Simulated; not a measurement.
# HfO2 (P2_1/c): O_i (6-fold void), q = −1

One charge state (−1) of a self-interstitial in HfO2 (P2_1/c), run in a cell of 96 host atoms with 1 O put in.

Program: an electronic-structure code. Level of theory: plane-wave PAW DFT, r2SCAN; relaxation and single points of a defect supercell at fixed charge in a uniform background. Results are calculated unless marked as measured.

## (1) The structure

The cell holds 97 atoms: 32 Hf and 65 O. Cell: a = 10.229 Å, b = 10.363 Å, c = 10.593 Å, α = 90.0°, β = 99.5°, γ = 90.0°. It derives from HfO2 (space group P2_1/c). Nearest the centre at fractional (0.460, 0.238, 0.001): O97 at 0.00 Å, O57 at 1.99 Å, Hf3 at 1.99 Å, O10 at 2.02 Å, O72 at 2.02 Å, O23 at 2.09 Å, O7 at 2.22 Å, Hf61 at 2.59 Å. The cell carries charge −1.

Screening for the image-charge correction: ε∞ = principal values (4.68, 5.06, 5.10), ε0 = principal values (15.30, 19.46, 21.76), computed on the host (DFPT, PBEsol, on the r2SCAN cell), and a cell off the functional's own equilibrium shifts the ionic part.

The cell's shortest repeat is 10.2 Å.

Spin is on, and the cell's moment is fixed at 1 μB.

## (2) Relaxing the atoms, r2SCAN

Each atom starts 0.05 Å or so off its site in a random direction. Forces are taken at one point at (¼, ¼, ¼). The cell holds 1 electron more than the neutral one, with a uniform background that keeps it neutral on the whole. The electron count is odd, so at least one spin is unpaired; this run locks the moment at 1 μB.

Input file qm1_M1.relax/input.yaml:

```yaml
crystal:
  lattice:
    - [5.11472524, 0.0, 0.00439096]
    - [0.0, 5.18131434, 0.0]
    - [-0.8752188, 0.0, 5.22383757]
  atoms:
    - { symbol: Hf, position: [0.27617734, 0.45817284, 0.70826142] }
    - { symbol: Hf, position: [0.72382266, 0.95817284, 0.79173858] }
    - { symbol: Hf, position: [0.72382266, 0.54182716, 0.29173858] }
    - { symbol: Hf, position: [0.27617734, 0.04182716, 0.20826142] }
    - { symbol: O, position: [0.44799697, 0.74237157, 0.97842192] }
    - { symbol: O, position: [0.55200303, 0.24237157, 0.52157808] }
    - { symbol: O, position: [0.55200303, 0.25762843, 0.02157808] }
    - { symbol: O, position: [0.44799697, 0.75762843, 0.47842192] }
    - { symbol: O, position: [0.06994267, 0.33347536, 0.34426322] }
    - { symbol: O, position: [0.93005733, 0.83347536, 0.15573678] }
    - { symbol: O, position: [0.93005733, 0.66652464, 0.65573678] }
    - { symbol: O, position: [0.06994267, 0.16652464, 0.84426322] }
  supercell: [2, 2, 2]
  defects:
    - { interstitial: { symbol: O, position: [0.460359, 0.238119, 0.001468] } }
total_charge: -1
basis:
  ecutwfc: 500
  xc_grid: 2
hamiltonian:
  xc: r2scan
  pseudopotentials: { kind: paw, paw: { folder: soft_1 } }
kpoints:
  mp_grid: { grid: [1, 1, 1], shift: [0.25, 0.25, 0.25] }
magnetization:
  spin_polarized: true
  initial_magnetization: 1
  spin_locking: { lock_magnetization: hard }
scf:
  occupations: { method: fixed }
  max_iter: 60
output:
  forces: true
  charged_corrections:
    epsilon: [[5.04, 0.0, 0.14], [0.0, 5.06, 0.0], [0.14, 0.0, 4.74]]
    static_epsilon: [[21.35, 0.0, 1.58], [0.0, 19.46, 0.0], [1.58, 0.0, 15.71]]
relax:
  f_tol: 0.02
  max_steps: 80
  random_displacement: { amplitude: 0.05, seed: 2866 }
checkpoint:
  write: "../qm1_M1.relax.run"
  compress: false
  write_wavefunctions: true
  write_every: 100000
```

Run with:

```
$ dft run input.yaml --threads 32 --pin off --max-ram 56524MiB --backend cuda --events-out ev --progress --plain --runs-dir out --max-vram 78GiB
```

Log:

```text
[... repeated set-up lines and file paths are left out, and long positions are rounded to six places ...]
Warning: This run holds its total moment fixed (magnetization.spin_locking.lock_magnetization: hard) and mixes its density by anderson or broyden (scf.mixing.algorithm, typed or taken by auto). Slabs  [...]
Engine: dft, aarch64-unknown-linux-gnu
[...]
Pseudopotential: Hf, paw, valence charge 26, recommended cutoff 500 eV (meta_gga), soft_1/Hf.paw
Pseudopotential: O, paw, valence charge 6, recommended cutoff 500 eV (meta_gga), soft_1/O.paw
Functional definition: r2SCAN
[...]
Crystal: 97 atoms, lattice volume = 1107.655 Å³
Basis set: ecut = 500 eV, 28081 PW (Γ), exchange–correlation on 150×160×160 points (8 copies of the dense FFT grid, shifted against one another)
Bands: 735, of which v1, the nominal top of the filled ones, is band 612 counted from 1 (611 counted from 0)
[...]
relax step   1: F+E_penalty+E_count = -540613.44879933 eV  Δ(F+E_penalty+E_count) = +0.000e0 eV  max|allowed force component| = 3.353e0 eV/Å  Δτ_max = 0.0000 Å  (15 SCF iters, dr2 threshold 1.00e-5 eV [...]
[... the SCF cycles and remarks between the steps are left out from here to the last step ...]
relax step   7: F+E_penalty+E_count = -540618.81611655 eV  Δ(F+E_penalty+E_count) = -1.658e-2 eV  max|allowed force component| = 1.542e-1 eV/Å  Δτ_max = 0.1092 Å  (8 SCF iters, dr2 threshold 5.71e-5 e [...]
relax step  10: F+E_penalty+E_count = -540618.84263434 eV  Δ(F+E_penalty+E_count) = -1.177e-2 eV  max|allowed force component| = 8.137e-2 eV/Å  Δτ_max = 0.0313 Å  (11 SCF iters, accepted)
[...]
relax step  13: F+E_penalty+E_count = -540618.84991204 eV  Δ(F+E_penalty+E_count) = -5.484e-4 eV  max|allowed force component| = 1.637e-2 eV/Å  Δτ_max = 0.0098 Å  (8 SCF iters, dr2 threshold 6.17e-7 e [...]
[...]
SCF 15 converged in 2 iterations: F = -540618.849912 eV  dr2 = 4.62e-8
[...]
```

Wall time 34 s (1 × NVIDIA GB200 with 32 threads of Arm Neoverse V2, shared host); peak memory 4.1 GiB; 95 s of CPU time.

The steps of the relaxation:

```tsv
step	energy less that of the first step (eV)	largest force component (eV/Å)
1	0.0000	3.3532
2	-3.9649	1.1583
3	-4.9305	0.7253
4	-5.3021	0.2548
5	-5.3291	0.2636
6	-5.3507	0.2510
7	-5.3673	0.1542
8	-5.3821	0.1746
9	-5.3547	0.5978
10	-5.3938	0.0814
11	-5.3990	0.0539
12	-5.4006	0.0375
13	-5.4011	0.0164
14	-5.4011	0.0164
```

Relaxation step 9 was tried and not accepted.

The atoms that moved most (Å, from the sites as typed, ahead of the random displacement, the mean shift of all atoms taken out):

```tsv
atom	dx	dy	dz	length
O23	0.238	0.435	-0.466	0.680
O97	0.060	0.538	-0.210	0.581
O10	-0.148	0.302	0.254	0.422
O22	0.088	-0.112	-0.246	0.284
Hf61	-0.185	0.103	0.039	0.216
O57	-0.022	-0.152	0.111	0.190
Hf14	0.072	-0.085	0.039	0.118
O72	0.035	-0.099	-0.045	0.114
```

The largest force component ends at 0.0164 eV/Å, within the tolerance of 0.02 eV/Å. The energy fell by 5.40 eV, counted from the randomly displaced start.

Neighbours of O97 at the end:

```tsv
atom	distance (Å)
O10	2.071
Hf3	2.097
Hf14	2.214
Hf61	2.300
O23	2.312
O72	2.496
O57	2.573
O17	2.640
O7	2.670
```

## (3) Single point

Defect states can disperse in a cell of this size, so the energy is taken again at a 2×2×2 shifted mesh, on the relaxed structure. This run also reports how far each state near the gap is spread, and the spin density at the nuclei.

The sampling is now a 2×2×2 shifted mesh.

Input file qm1_M1.point/input.yaml:

```yaml
crystal:
  checkpoint: "../qm1_M1.relax.run"
  host: checkpoint
total_charge: -1
basis:
  ecutwfc: 500
  xc_grid: 2
hamiltonian:
  xc: r2scan
  pseudopotentials: { kind: paw, paw: { folder: soft_1 } }
kpoints:
  mp_grid: { grid: [2, 2, 2], shift: [0.5, 0.5, 0.5] }
magnetization:
  spin_polarized: true
  initial_magnetization: 1
  spin_locking: { lock_magnetization: hard }
scf:
  occupations: { method: fermi_dirac, width: 0.01 }
  max_iter: 60
output:
  forces: true
  eigenvalues: true
  charged_corrections:
    epsilon: [[5.04, 0.0, 0.14], [0.0, 5.06, 0.0], [0.14, 0.0, 4.74]]
    static_epsilon: [[21.35, 0.0, 1.58], [0.0, 19.46, 0.0], [1.58, 0.0, 15.71]]
    defect_position: [0.460359, 0.238119, 0.001468]
  eigenstates: { localisation: true }
  populations: true
  efg: {}
checkpoint:
  read: "../qm1_M1.relax.run"
  write: "../qm1_M1.point.run"
  compress: false
  write_wavefunctions: false
  write_every: 100000
```

Log:

```text
[...]
crystal.checkpoint: the structure is that of <dir>, a `relax` run, at its step 14: its result, under r2scan at a charge of -1 e; 97 atoms read, 0 with a starting moment; crystal.structure_sha256 for t [...]
Hf: output.efg is read without spin–orbit coupling, which moves field gradients at and beside such atoms by some per cent and up to a factor of two; PAW files take it under magnetization.noncollinear  [...]
[...]
Crystal: 97 atoms, lattice volume = 1107.655 Å³
Basis set: ecut = 500 eV, 28081 PW (Γ), exchange–correlation on 150×160×160 points (8 copies of the dense FFT grid, shifted against one another)
[...]
k-points: 4 of 8 (time reversal used)
[...]
SCF iter   1: F=—  HF=-540618.832821 eV  |F-HF|=—  |Δ(HF+E_count)|=         —  Δρ=2.17e-5 (↑1.88e-5 ↓2.17e-5)  dr2=1.14e-5  dr2_τ=2.21e-7  dr2_m=3.26e-7  M=1.000 μB ∫|m|=1.194 μB  β_m=1.20  ethr=2.59e [...]
[...]
SCF 1 converged in 5 iterations: F = -540618.839832 eV  dr2 = 4.16e-8
[...]
SCF converged after 5 iterations
[...]
--- Löwdin populations: 97 sites ---
[...]
spilling = 0.002723 (of n_electrons = 1223.000000)
[...]
```

Wall time 16 s (1 × NVIDIA GB200 with 32 threads); peak memory 5.5 GiB; 4.2 min of CPU time.

Under r2SCAN at a 2×2×2 shifted mesh the largest force component on this structure is 0.01 eV/Å.

States next to the filling edge at the first k-point, on the run's own zero (eigenstates.tsv). The participation number counts the atoms that a state is spread over, of 97; bands count from 0.

```tsv
spin	band	energy (eV)	occupation	participation	largest share on	share
down	605	12.291	1.00	46.8	O97	0.06
down	606	12.334	1.00	37.3	O58	0.05
down	607	12.375	1.00	33.4	O72	0.08
down	608	12.510	1.00	22.3	O60	0.07
down	609	12.582	1.00	21.7	O24	0.07
down	610	13.039	1.00	5.2	O23	0.35
down	611	14.788	0.00	2.9	O97	0.49
down	612	17.464	0.00	57.3	Hf74	0.03
down	613	17.552	0.00	58.1	Hf85	0.04
down	614	17.691	0.00	63.0	Hf4	0.03
down	615	17.767	0.00	40.9	Hf15	0.07
up	606	12.324	1.00	35.2	O58	0.05
up	607	12.341	1.00	44.3	O96	0.06
up	608	12.434	1.00	22.8	O60	0.09
up	609	12.580	1.00	20.4	O24	0.07
up	610	12.757	1.00	7.5	O97	0.23
up	611	12.943	1.00	5.3	O23	0.35
up	612	17.462	0.00	57.6	Hf74	0.03
up	613	17.549	0.00	57.8	Hf85	0.04
up	614	17.688	0.00	63.5	Hf4	0.03
up	615	17.761	0.00	40.4	Hf15	0.08
up	616	17.803	0.00	54.9	Hf76	0.04
```

Under r2SCAN at the first k-point of a 2×2×2 shifted mesh, the highest filled state is spin down, spread over 5 of 97 atoms, and the lowest empty one, 1.75 eV above it, is spin down, spread over 3 of 97 atoms.

The largest moments in the atoms' spheres: O97 0.53, O10 0.35, O72 0.05, O81 0.02, O23 0.01, Hf3 -0.01 μB.

Isotropic hyperfine couplings from the contact spin densities (Fermi contact term with core polarisation, no dipolar part), the largest:

```tsv
atom	isotope	distance from the centre (Å)	contact spin density (e/Å³)	A (MHz)
O97	17O	0.58	0.766	-68.8
O10	17O	2.40	0.627	-56.4
Hf3	177Hf	1.90	-0.900	-24.2
Hf14	177Hf	2.74	-0.697	-18.7
O72	17O	2.14	0.118	-10.6
Hf76	177Hf	3.60	-0.393	-10.6
Hf61	177Hf	2.42	-0.366	-9.8
O81	17O	4.89	0.0687	-6.2
O7	17O	2.29	0.0341	-3.1
O17	17O	2.80	-0.0176	1.6
```

From the caveats of place-levels on the r2SCAN run of this state at a 2×2×2 shifted mesh, each cut to its opening words:

- charge −1 (1 μB): flagged: stability check not made

## (4) Summary of results

```json
{
  "charge": "−1",
  "total moment": "1.00 μB, locked in the input",
  "energy gained in the first finished relaxation of this state as set up": "5.40 eV, from the start as set up",
  "largest displacement from the places given at the start": "0.68 Å",
  "neighbours of O97": "O 2.07, Hf 2.10, Hf 2.21, Hf 2.30, O 2.31, O 2.50 Å",
  "highest filled state at the first k-point": "spin down, spread over 5 of 97 atoms",
  "lowest empty state at the first k-point": "1.75 eV above it, spin down, spread over 3 of 97 atoms",
  "largest moment in an atom's sphere": "0.53 μB on O97",
  "largest contact hyperfine coupling": "-69 MHz (17O, O97)"
}
```

What this shows: At charge −1 the cell relaxes by 5.40 eV from its start (a figure that depends in part on that start) in its first finished relaxation; after the last one (r2SCAN) atoms stand up to 0.68 Å from the places given at the start; at the first k-point the highest filled state is spread over 5 of 97 atoms and the lowest empty one lies 1.75 eV above it. place-levels (r2SCAN) holds charge −1 at 1 μB, and puts (0/−1) at 1.93 eV (no change of the lowest state) and (−1/−2) at 1.30 eV (no change of the lowest state) above the valence top, with a gap of 4.60 eV. The energy fell by 5.401 eV from the randomly displaced start; against the sites as typed, O23 ends farthest off, by 0.68 Å, once the mean shift is taken out. Against a neutral run at the same places, place-levels reads the difference in charge as narrow (1.33 Å where it is widest against the cell, wide from 1.79 Å); the carrier so read can be that of either run. Limits: r2SCAN makes the gap too small and tends to spread out bound carriers; spin–orbit coupling, which can matter with heavy atoms, is left out.

[Logs are printed without paths, hosts, clocks, repeated set-up lines and the standing remarks that a program may print on its own settings, such as how far it seeks lower states.]

[Hosts, paths, dates, database ids (printed as entryN), source tags and the programs' standing remarks are cut or masked in the printed files.]

[A defect's name tells the site on which it was built; relaxed atoms can leave that site.]

[For some hosts the program warned that the k-mesh of the response run may be too coarse for force constants and the static dielectric constant; such warnings are not shown here.]
